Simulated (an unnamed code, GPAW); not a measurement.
# TeWSe (model structure) sheet: optical absorption, part 2 of 2

Aim: how much light one layer of TeWSe (model structure) absorbs, and at which energies. The cell was made here by substitution or stacking, whether or not such a phase is known. The cell is first relaxed with the unnamed code.

GPAW 26.7.0; DFT, PBE, plane-wave PAW (GPAW data sets), scalar-relativistic, RPA, optical limit.

So far: The structure; Relaxation.

### 3. Ground state

The self-consistent density comes first; it also tells whether there is a gap, which decides the occupations and the need for a Drude term.

This step: DFT, PBE, plane-wave PAW (GPAW data sets), scalar-relativistic, ground state (GPAW 26.7.0).

The cell differs from the one that the last finished run ended in (c 30.708 → 19.587 Å).

File gs.py:

```python
from ase import Atoms
from ase.dft.bandgap import bandgap
from gpaw import GPAW, PW, FermiDirac

atoms = Atoms(['W', 'Te', 'Se'],
              cell=[[3.437336231994, 0.000000002893, 0.000000000000],
                    [-1.718668118503, 2.976820496809, 0.000000000000],
                    [0.000000000000, 0.000000000000, 19.586573580000]],
              scaled_positions=[[0.666666666667, 0.333333333333, 0.506353324100],
                                [0.000000000000, 0.000000000000, 0.410749161900],
                                [0.000000000000, 0.000000000000, 0.589250838100]],
              pbc=[True, True, False])
atoms.calc = GPAW(mode=PW(500), xc='PBE', kpts={'size': (8, 8, 1), 'gamma': True},
                  occupations=FermiDirac(0.05), maxiter=150, txt='gs.txt')
print('energy (eV)', atoms.get_potential_energy())
print('Fermi level (eV)', atoms.calc.get_fermi_level())
print('valence electrons', atoms.calc.get_number_of_electrons())
print('gap (eV)', bandgap(atoms.calc, output=None)[0])
print('direct gap (eV)', bandgap(atoms.calc, direct=True, output=None)[0])
atoms.calc.write('gs.gpw')
```

Launch:

```
> OMP_NUM_THREADS=1 python gs.py
```

Numbers of over 12 decimals in the logs are rounded to 6 here.

Log:

```text
__  _  _
 | _ |_)|_||  |
 |__||  | ||/\| - 26.7.0

Versions:
  Python: 3.12.14
  ASE:    3.29.0
  Numpy:  2.5.5
  Scipy:  1.18.1
  Libxc:  7.0.0

Input parameters:
  mode=PW(ecut=500.0),
  kpts=MonkhorstPack(size=(8, 8, 1), gamma=True),
  maxiter=150,
  occupations=Occupations(name='fermi-dirac', width=0.05, fixmagmom=False),
  xc=XC(name='PBE')

Diagonalizing LCAO Hamiltonian
Converting LCAO to pw mode

       Se

            W

       Te

Atoms  # Å, Bohr magnetons
|   | symbol |        x |        y |         z |    initial magnetic moments |
| 0 |      W | 1.718668 | 0.992274 |  9.917727 | ( 0.0000,  0.0000,  0.0000) |
| 1 |     Te | 0.000000 | 0.000000 |  8.045169 | ( 0.0000,  0.0000,  0.0000) |
| 2 |     Se | 0.000000 | 0.000000 | 11.541405 | ( 0.0000,  0.0000,  0.0000) |

Unit cell  # Å
| periodic |         x |        y |         z |   lengths |     angles |
|      yes |  3.437336 | 0.000000 |  0.000000 |  3.437336 |  90.000000 |
|      yes | -1.718668 | 2.976820 |  0.000000 |  3.437336 |  90.000000 |
|       no |  0.000000 | 0.000000 | 19.586574 | 19.586574 | 120.000000 |

Number of symmetries: 6
Symmetry operations  # r_c * U_cc + t_c -> r_c
|   | kind |            matrix            |
| 0 |  σ   |  1, 1, 0,  0,-1, 0,  0, 0, 1 |
| 1 |  E   |  1, 0, 0,  0, 1, 0,  0, 0, 1 |
| 2 |  C3  |  0, 1, 0, -1,-1, 0,  0, 0, 1 |
| 3 |  σ   |  0,-1, 0, -1, 0, 0,  0, 0, 1 |
| 4 |  σ   | -1, 0, 0,  1, 1, 0,  0, 0, 1 |
| 5 |  C3  | -1,-1, 0,  1, 0, 0,  0, 0, 1 |

BZ-sampling:
  Number of BZ points: 64
  Number of IBZ points: 10

  Monkhorst-Pack size: [8, 8, 1]
  Monkhorst-Pack shift: [0.0625, 0.0625, 0.0]

K-points  # in reciprocal-cell coordinates
|   |                                coordinates |     weight |
| 0 | (  0.00000000,   0.00000000,   0.00000000) | 0.01562500 |
| 1 | (  0.12500000,   0.00000000,   0.00000000) | 0.09375000 |
| 2 | (  0.25000000,  -0.12500000,   0.00000000) | 0.09375000 |
| 3 | (  0.25000000,   0.00000000,   0.00000000) | 0.09375000 |
| 4 | (  0.37500000,  -0.12500000,   0.00000000) | 0.18750000 |
| 5 | (  0.37500000,   0.00000000,   0.00000000) | 0.09375000 |
| 6 | (  0.37500000,   0.37500000,   0.00000000) | 0.09375000 |
| 7 | (  0.50000000,   0.25000000,   0.00000000) | 0.09375000 |
| 8 | (  0.50000000,   0.37500000,   0.00000000) | 0.18750000 |
| 9 | (  0.50000000,   0.50000000,   0.00000000) | 0.04687500 |

Plane wave coefficients: 5123
Cutoff: 500.0 eV

Spin-components: 1 (collinear spins)
Bands:           20
Projectors:      16
Spin-degeneracy: 2
Datatype:        complex128

Parallelization:
  kpt:    1
  domain: 1
  band:   1

Density:
  Valence electrons: 26.0
  Components: 1
  Grid points: [ 18  18 105]
  Charge: 0.0  # |e|

Potential:
  Grid points: [ 18  18 105]

species:
  W:
    name:    Tungsten
    id:
    Z:       74.0
    valence: 14
    core:    60
    charge:  0.0  # [|e|]
    compensation charges:
      type: gauss
      rc: 0.40  # [Å]
      lmax: 2
    cutoffs:
      filter: 2.36  # [Å]
      core: 3.02  # [Å]
    projectors
    | kind |    occ | energy [eV] | rcut [Å] |
    |   5s |  2.000 |     -78.830 |    1.344 |
    |   6s |  2.000 |      -5.697 |    1.344 |
    |   5p |  6.000 |     -43.233 |    1.355 |
    |   6p |  0.000 |      -1.367 |    1.355 |
    |   5d |  4.000 |      -4.494 |    1.228 |
    |    d |        |      22.717 |    1.228 |

    Using partial waves for W as LCAO basis

  Te:
    name:    Tellurium
    id:
    Z:       52.0
    valence: 6
    core:    46
    charge:  0.0  # [|e|]
    compensation charges:
      type: gauss
      rc: 0.36  # [Å]
      lmax: 2
    cutoffs:
      filter: 2.09  # [Å]
      core: 3.17  # [Å]
    projectors
    | kind |    occ | energy [eV] | rcut [Å] |
    |   5s |  2.000 |     -15.089 |    1.180 |
    |   5p |  4.000 |      -5.955 |    1.196 |
    |    s |        |      12.123 |    1.180 |
    |    p |        |      21.256 |    1.196 |
    |    d |        |       0.000 |    1.238 |

    Using partial waves for Te as LCAO basis

  Se:
    name:    Selenium
    id:
    Z:       34.0
    valence: 6
    core:    28
    charge:  0.0  # [|e|]
    compensation charges:
      type: gauss
      rc: 0.27  # [Å]
      lmax: 2
    cutoffs:
      filter: 1.77  # [Å]
      core: 2.67  # [Å]
    projectors
    | kind |    occ | energy [eV] | rcut [Å] |
    |   4s |  2.000 |     -17.277 |    0.847 |
    |   4p |  4.000 |      -6.512 |    1.005 |
    |    s |        |       9.935 |    0.847 |
    |    p |        |      20.699 |    1.005 |
    |    d |        |       0.000 |    0.847 |

    Using partial waves for Se as LCAO basis

Reference energy: -689665.887219  # eV

eigensolver:
  PPCG
  Converge bands: occupied
  niter=2

density mixing:
  MSR1-Mixer
  Pratt-step length: 0.05
  Maximum mixing coefficient: 0.75
  Old densities: 10
  SVD Regularization: 0.005
  Good broyden scale: 1.0
  Trust region scale: 1.0
  Backstep threshold: 4.0
  History deletion threshold: 6.0
  Fourier metric: weight=20.0, sigma=0.015

occupation numbers:
  Fermi-Dirac:
    width: 0.0500  # eV

poisson solver:
  ecut: 4000.0  # eV

xc functional:
  name: PBE with 2 nearest neighbor stencil

convergence criteria:
- Maximum [total energy] change in last 3 cyles: 0.0005 eV / valence electron
- Maximum integral of absolute [dens]ity change: 0.0001 electrons / valence electron
- Maximum integral of absolute [eigenst]ate change: 4e-08 eV^2 / valence electron
maximum number of iterations: 150

SCF iterations
|iter     |      energy | eigst |  dens |
|iter:   1||  -19.403926 | -0.07 |       |
|iter:   2||  -19.332512 | -1.79 | -1.21 |
|iter:   3||  -19.431151 | -1.47 | -1.24 |
|iter:   4||  -19.171487 | -1.80 | -1.40 |
|iter:   5||  -19.186667 | -2.11 | -1.86 |
|iter:   6||  -19.150747 | -2.48 | -1.84 |
|iter:   7||  -19.150793 | -3.81 | -2.33 |
|iter:   8||  -19.150808c| -4.55 | -3.07 |
|iter:   9||  -19.150812c| -5.05 | -3.71 |
|iter:  10||  -19.150813c| -5.55 | -4.22c|
|iter:  11||  -19.150813c| -5.94 | -4.72c|
|iter:  12||  -19.150813c| -6.36 | -5.39c|
|iter:  13||  -19.150813c| -6.71 | -5.89c|
|iter:  14||  -19.150813c| -7.10 | -6.33c|
|iter:  15||  -19.150813c| -7.43c| -6.70c|

Converged in 15 steps
Energy contributions relative to reference atoms: (reference = -689665.887219)

Energy contributions:
  Kinetic:          18.109978
  Coulomb:         -19.025931
  Zero:              0.040774
  External:          0.000000
  Xc:              -18.275635
  Entropy:          -0.000000
  Spinorbit:         0.000000
  ----------------------------
  Free energy:     -19.150813
  Extrapolated:    -19.150813

dipole moment: (-10.651603, -25.360914, -0.055643)  # |e|*Ang

Fermi level: 0.250
Eigenvalues  # (at kpt = [0.000, 0.000, 0.000])
| band index |      eig [eV] | occ [0-2] |
|          0 |       -74.196 |     2.000 |
|        ... |               |           |
|          5 |       -12.907 |     2.000 |
|          6 |        -6.208 |     2.000 |
|          7 |        -2.634 |     2.000 |
|          8 |        -2.633 |     2.000 |
|          9 |        -2.633 |     2.000 |
|         10 |        -1.289 |     2.000 |
|         11 |        -1.289 |     2.000 |
|         12 |        -0.627 |     2.000 |
|         13 |         2.384 |     0.000 |
|         14 |         2.384 |     0.000 |
|         15 |         3.146 |     0.000 |
|         16 |         3.146 |     0.000 |
|         17 |         3.486 |     0.000 |
|         18 |         4.257 |     0.000 |
|         19 |         4.523 |     0.000 |

Gap: 1.649 eV
Transition (v -> c):
  (s=0, k=6, n=12, [0.38, 0.38, 0.00]) -> (s=0, k=6, n=13, [0.38, 0.38, 0.00])
No difference between direct/indirect transitions
vacuum-level: 4.501  # V

--- standard output ---
energy (eV) -19.150813
Fermi level (eV) 0.250183
valence electrons 26.0
gap (eV) 1.649099
direct gap (eV) 1.649099
```

Read-outs, printed or worked out from the files:

* energy: -19.15 eV
* Fermi energy: 0.2502 eV
* gap on the k-mesh: 1.649 eV
* direct gap on the mesh: 1.649 eV
* electrons: 26

There is a gap, 1.65 eV on this mesh (points off the mesh can give less), so no carriers' term is needed.

### 4. Bands for the response

At the fixed density, many empty bands are solved on the mesh of the response, since the spectrum sums over them.

This step: DFT, PBE, plane-wave PAW (GPAW data sets), scalar-relativistic, bands at fixed density (GPAW 26.7.0).

File nscf.py:

```python
from ase.dft.bandgap import bandgap
from gpaw import GPAW, FermiDirac

calc = GPAW('gs.gpw').fixed_density(kpts={'size': (19, 19, 1), 'gamma': True}, nbands=54, convergence={'bands': 48},
                                    occupations=FermiDirac(0.001), txt='nscf.txt')
print('gap (eV)', bandgap(calc, output=None)[0])
print('direct gap (eV)', bandgap(calc, direct=True, output=None)[0])
print('top band over the Fermi level (eV)', min(calc.get_eigenvalues(kpt=k)[47] for k in range(len(calc.get_ibz_k_points()))) - calc.get_fermi_level())
calc.write('full.gpw', mode='all')
```

Launch:

```
> OMP_NUM_THREADS=1 python nscf.py
```

Log:

```text
Diagonalizing LCAO Hamiltonian
Converting LCAO to pw mode
convergence criteria:
- Maximum integral of absolute [eigenst]ate change: 4e-08 eV^2 / valence electron
maximum number of iterations: 150

SCF iterations
|iter     |      energy | eigst |  dens |
|iter:   1||             | +3.46 |       |
|iter:   2||             | +2.05 |       |
|iter:   3||             | +1.08 |       |
|iter:   4||             | -0.02 |       |
|iter:   5||             | -0.99 |       |
|iter:   6||             | -1.81 |       |
|iter:   7||             | -2.61 |       |
|iter:   8||             | -3.36 |       |
|iter:   9||             | -4.10 |       |
|iter:  10||             | -4.80 |       |
|iter:  11||             | -5.44 |       |
|iter:  12||             | -6.03 |       |
|iter:  13||             | -6.51 |       |
|iter:  14||             | -6.92 |       |
|iter:  15||             | -7.27 |       |
|iter:  16||             | -7.62c|       |
SCF steps: 16
  __  _  _
 | _ |_)|_||  |
 |__||  | ||/\| - 26.7.0

Versions:
  Python: 3.12.14
  ASE:    3.29.0
  Numpy:  2.5.5
  Scipy:  1.18.1
  Libxc:  7.0.0

Input parameters:
  mode=PW(ecut=500.0),
  convergence={'bands': 48},
  gpts=array([ 18,  18, 105]),
  kpts=MonkhorstPack(size=(19, 19, 1), gamma=True),
  maxiter=150,
  nbands=54,
  occupations=Occupations(name='fermi-dirac', width=0.001, fixmagmom=False),
  parallel={},
  xc=XC(name='PBE')

--- standard output ---
gap (eV) 1.419909
direct gap (eV) 1.419909
top band over the Fermi level (eV) 16.343731
```

Numbers from this step:

* gap on the k-mesh: 1.420 eV
* direct gap on the mesh: 1.420 eV

### 5. Dielectric function, RPA

Transitions between filled and empty bands, summed over the zone, give the optical response, so mesh, band count and broadening shape it.

The induced potential is part of this response.

This step: DFT, PBE, plane-wave PAW (GPAW data sets), scalar-relativistic, RPA, optical limit (GPAW 26.7.0).

File df.py:

```python
from gpaw.response.df import DielectricFunction

df = DielectricFunction('full.gpw', frequencies={'type': 'nonlinear', 'domega0': 0.03, 'omega2': 8},
                        ecut=60,
                        eta=0.15,
                        nbands=48,
                        truncation='2D',
                        txt='df.txt')
for direction in ['x', 'z']:
    df.get_polarizability(xc='RPA', direction=direction, filename=f'df_{direction}.csv')
```

Launch:

```
> OMP_NUM_THREADS=1 python df.py
```

Log:

```text
Using integrator: PointIntegrator
NonLinearFrequencyDescriptor(from 0.000 to 94.979 eV, 536 points)
Nonperiodic BCs:  [False False  True]
Using integrator: PointIntegrator
NonLinearFrequencyDescriptor(from 0.000 to 94.979 eV, 536 points)
Nonperiodic BCs:  [False False  True]

Calculating chi0 body with:
    Ground state adapter containing:
    Number of spins: 1
    Number of kpoints: 361
    Number of irreducible kpoints: 40
    Number of completely occupied states: 13
    Number of partially occupied states: 13

    Linear response parametrization:
    q_c: [0.0, 0.0, 0.0]
    Number of frequency points: 536
    Planewave cutoff: 60.0
    Number of bands: 48
    Number of planewaves: 205
    Broadening (eta): 0.15

Integrating chi0 body.

Symmetries of q_c:
    Direct symmetries (Uq -> q): 6
    Indirect symmetries (TUq -> q): 6
In total 12 allowed symmetries.

40 groups of equivalent kpoints. 88.919668% reduction.

Integral kind: spectral function

Calculating chi0 optical extensions with:
    Ground state adapter containing:
    Number of spins: 1
    Number of kpoints: 361
    Number of irreducible kpoints: 40
    Number of completely occupied states: 13
    Number of partially occupied states: 13

    Linear response parametrization:
    Number of frequency points: 536
    Planewave cutoff: 60.0
    Number of bands: 48
    Number of planewaves: 205
    Broadening (eta): 0.15
Integrating chi0 head and wings.

Symmetries of q_c:
    Direct symmetries (Uq -> q): 6
    Indirect symmetries (TUq -> q): 6
In total 12 allowed symmetries.

40 groups of equivalent kpoints. 88.919668% reduction.

Integral kind: spectral function wings
```

This step gave:

```
static polarisability along x : 7.694 Å
strongest absorbance peak     : 3.512 eV
peak absorbance               : 18.59 %
```

Values under the direct gap are tails of Lorentzian lines. The absorbance of the free sheet, E ∥ x by photon energy; read off at these points:

```csv
photon energy (eV),"absorbance of the free sheet, E ∥ x (%)"
0.0,0
0.5,0.0499
1.0,0.320
1.5,2.52
2.0,6.28
2.5,11.4
3.0,16.3
3.5,18.5
4.0,16.5
4.5,15.7
5.0,14.1
5.5,13.6
6.0,15.0
6.5,9.64
7.0,9.88
7.5,9.09
8.0,9.86
8.5,10.5
9.0,12.0
9.5,11.7
10.0,10.7
10.5,10.5
11.0,8.76
11.5,8.56
12.0,7.50
12.5,6.65
13.0,6.76
13.5,6.03
14.0,5.34
14.5,5.30
```

The Im polarisability per area has structure finer than the step of the table below, so its rows give means over 0.5 eV, whole bins alone (the curve runs from 0 to 15.0 eV). Peaks (eV: height): E ∥ x 3.10: 10.9; E ∥ z 10.74: 0.157.

Values under the direct gap are tails of Lorentzian lines. Im polarisability per area against photon energy; means over each step:

```csv
photon energy (eV),E ∥ x (Å),E ∥ z (Å)
0.5,0.162,3.0e-4
1.0,0.575,6.3e-4
1.5,2.53,0.00106
2.0,5.44,0.00199
2.5,8.09,0.00549
3.0,10.0,0.00915
3.5,9.77,0.0114
4.0,7.85,0.0121
4.5,6.41,0.0184
5.0,5.26,0.0360
5.5,4.59,0.0442
6.0,4.44,0.0474
6.5,2.74,0.0582
7.0,2.47,0.0643
7.5,2.16,0.0701
8.0,2.14,0.0815
8.5,2.19,0.0861
9.0,2.30,0.0898
9.5,2.13,0.0886
10.0,1.90,0.0935
10.5,1.72,0.134
11.0,1.37,0.145
11.5,1.27,0.122
12.0,1.06,0.140
12.5,0.896,0.185
13.0,0.870,0.185
13.5,0.753,0.197
14.0,0.640,0.214
14.5,0.605,0.227
```

Table of Re polarisability per area by photon energy:

| photon energy (eV) | E ∥ x (Å) | E ∥ z (Å) |
| --- | --- | --- |
| 0.0 | 7.69 | 0.437 |
| 0.5 | 7.94 | 0.438 |
| 1.0 | 8.87 | 0.439 |
| 1.5 | 9.90 | 0.442 |
| 2.0 | 10.8 | 0.446 |
| 2.5 | 7.71 | 0.452 |
| 3.0 | 5.97 | 0.455 |
| 3.5 | 1.97 | 0.460 |
| 4.0 | -1.16 | 0.467 |
| 4.5 | -0.614 | 0.480 |
| 5.0 | -1.68 | 0.491 |
| 5.5 | -0.867 | 0.482 |
| 6.0 | -1.84 | 0.492 |
| 6.5 | -2.03 | 0.494 |
| 7.0 | -1.25 | 0.496 |
| 7.5 | -1.31 | 0.499 |
| 8.0 | -0.743 | 0.510 |
| 8.5 | -0.870 | 0.504 |
| 9.0 | -0.938 | 0.511 |
| 9.5 | -1.19 | 0.521 |
| 10.0 | -1.29 | 0.545 |
| 10.5 | -1.36 | 0.573 |
| 11.0 | -1.38 | 0.535 |
| 11.5 | -1.27 | 0.546 |
| 12.0 | -1.33 | 0.591 |
| 12.5 | -1.17 | 0.599 |
| 13.0 | -1.09 | 0.581 |
| 13.5 | -1.10 | 0.608 |
| 14.0 | -1.00 | 0.608 |
| 14.5 | -0.933 | 0.623 |

### 6. What came out

```
static polarisability along x : 7.69 Å
strongest absorbance peak     : 3.51 eV
peak absorbance               : 18.6 %
```

In words: At this level (PBE, RPA) the TeWSe sheet has a static in-plane polarisability of 7.69 Å and absorbs 9.7 % of green light at normal incidence. In the base run the highest peak of the absorbance is 18.6 % of normally incident light, at 3.51 eV (E ∥ x, up to 15 eV). On the mesh the gap is 1.42 eV and the least direct gap 1.42 eV. Excitons and phonon-assisted transitions are missing; PBE gaps are as a rule too small, which pulls the onset down and the polarisability up. Spin-orbit coupling is left out although heavy atoms are present. The sum runs over mesh points, so small or evenly spaced maxima can still be ripples of the mesh. GPAW gives the polarisability directly, with the Coulomb interaction cut off across the sheet. The mesh misses the corner K of the hexagonal zone, so gaps read from it can be too wide where band edges lie there. In this version of GPAW the matrix elements of the optical limit are incomplete, which can lower ε − 1 by up to a tenth where first-row anions or d states rule, and shift it by more in d metals. Besides steps told in other documents, this task had 1 run with a known fault of program or setting; those not told in a step above aren't shown.

[Machine, clock and banner lines and Python warnings are left out of the logs.]

[Logs are printed without paths, hosts, clocks, repeated set-up lines and the standing remarks that a program may print on its own settings, such as how far it seeks lower states.]

[Hosts, paths, dates, database ids (printed as entryN), source tags and the programs' standing remarks are cut or masked in the printed files.]
